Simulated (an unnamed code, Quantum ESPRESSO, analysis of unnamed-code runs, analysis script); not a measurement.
**Where H_P puts its levels in AlP (F-43m) (Quantum ESPRESSO)**

The cell holds 54 atoms: 27 Al, 26 P and 1 H. Its edges and angles: a = 11.598 Å, b = 11.598 Å, c = 11.598 Å, α = 60.0°, β = 60.0°, γ = 60.0°. It derives from AlP (space group F-43m). Nearest the centre at fractional (0.417, 0.417, 0.417): H28 at 0.74 Å, Al45 at 2.33 Å, Al33 at 2.33 Å, Al29 at 2.86 Å, Al27 at 2.90 Å, P40 at 3.75 Å, P16 at 3.75 Å, P46 at 3.85 Å. The cell carries charge +3.

* method: Quantum ESPRESSO plane-wave DFT, PBEsol, GBRV 1.5 PBEsol potentials; relaxation of all atoms of a defect supercell at fixed charge in a uniform background (and 4 further levels or steps)
* program: Quantum ESPRESSO 7.5 and analysis script
* settings of one run: k points one point (1/4, 1/4, 1/4), cutoff 544.228 eV, 109 bands, valence H: 1.0, P: 5.0, Al: 3.0 e, potential kinds H: us, P: us, Al: us, pp set GBRV 1.5 PBEsol, ecut scale 0.9, cell from relaxed with Quantum ESPRESSO at this level in an earlier run
* cost: 10 runs, 61 min in all on 4 MPI ranks of Arm Neoverse V1, shared host (the runs of this entry)
* notes: The cell carries charge +3 in a uniform background. The program’s warnings: negative rho and the system is metallic, specify occupations. Of the steps between neighbouring charges, (+3/+2) (-0.79 eV) and (0/−1) (1.75 eV) lie outside the gap. Where such a step puts a carrier into a host band, it costs more at these k-points than at the band edge (no band-filling term is applied), and its value means little; where the carrier stays bound, the too small gap or a large relaxation puts the step outside. Limits: PBEsol makes the gap too small and tends to spread out bound carriers; force components of up to 0.23 eV/Å remain in a run at the final settings.
* gap of the host: 1.45 eV
* level (plus 2/0): 0.70 eV above the valence top
* formation energy at charge plus 2, Fermi level at the valence top, the exchanged atoms from their elements: 2.23 eV
* formation energy at charge plus 1, Fermi level at the valence top, the exchanged atoms from their elements: 2.99 eV
* formation energy at charge 0, Fermi level at the valence top, the exchanged atoms from their elements: 3.62 eV

With Quantum ESPRESSO, H_P has (+2/0) at 0.70 eV above the valence top, in a gap of 1.45 eV (charges −1 to +3 were run). The largest correction, 0.736 eV at charge +3, is 1.677 eV from the point charge and -0.941 eV from the shift.

[Hosts, paths, dates, database ids (printed as entryN), source tags and the programs' standing remarks are cut or masked in the printed files.]
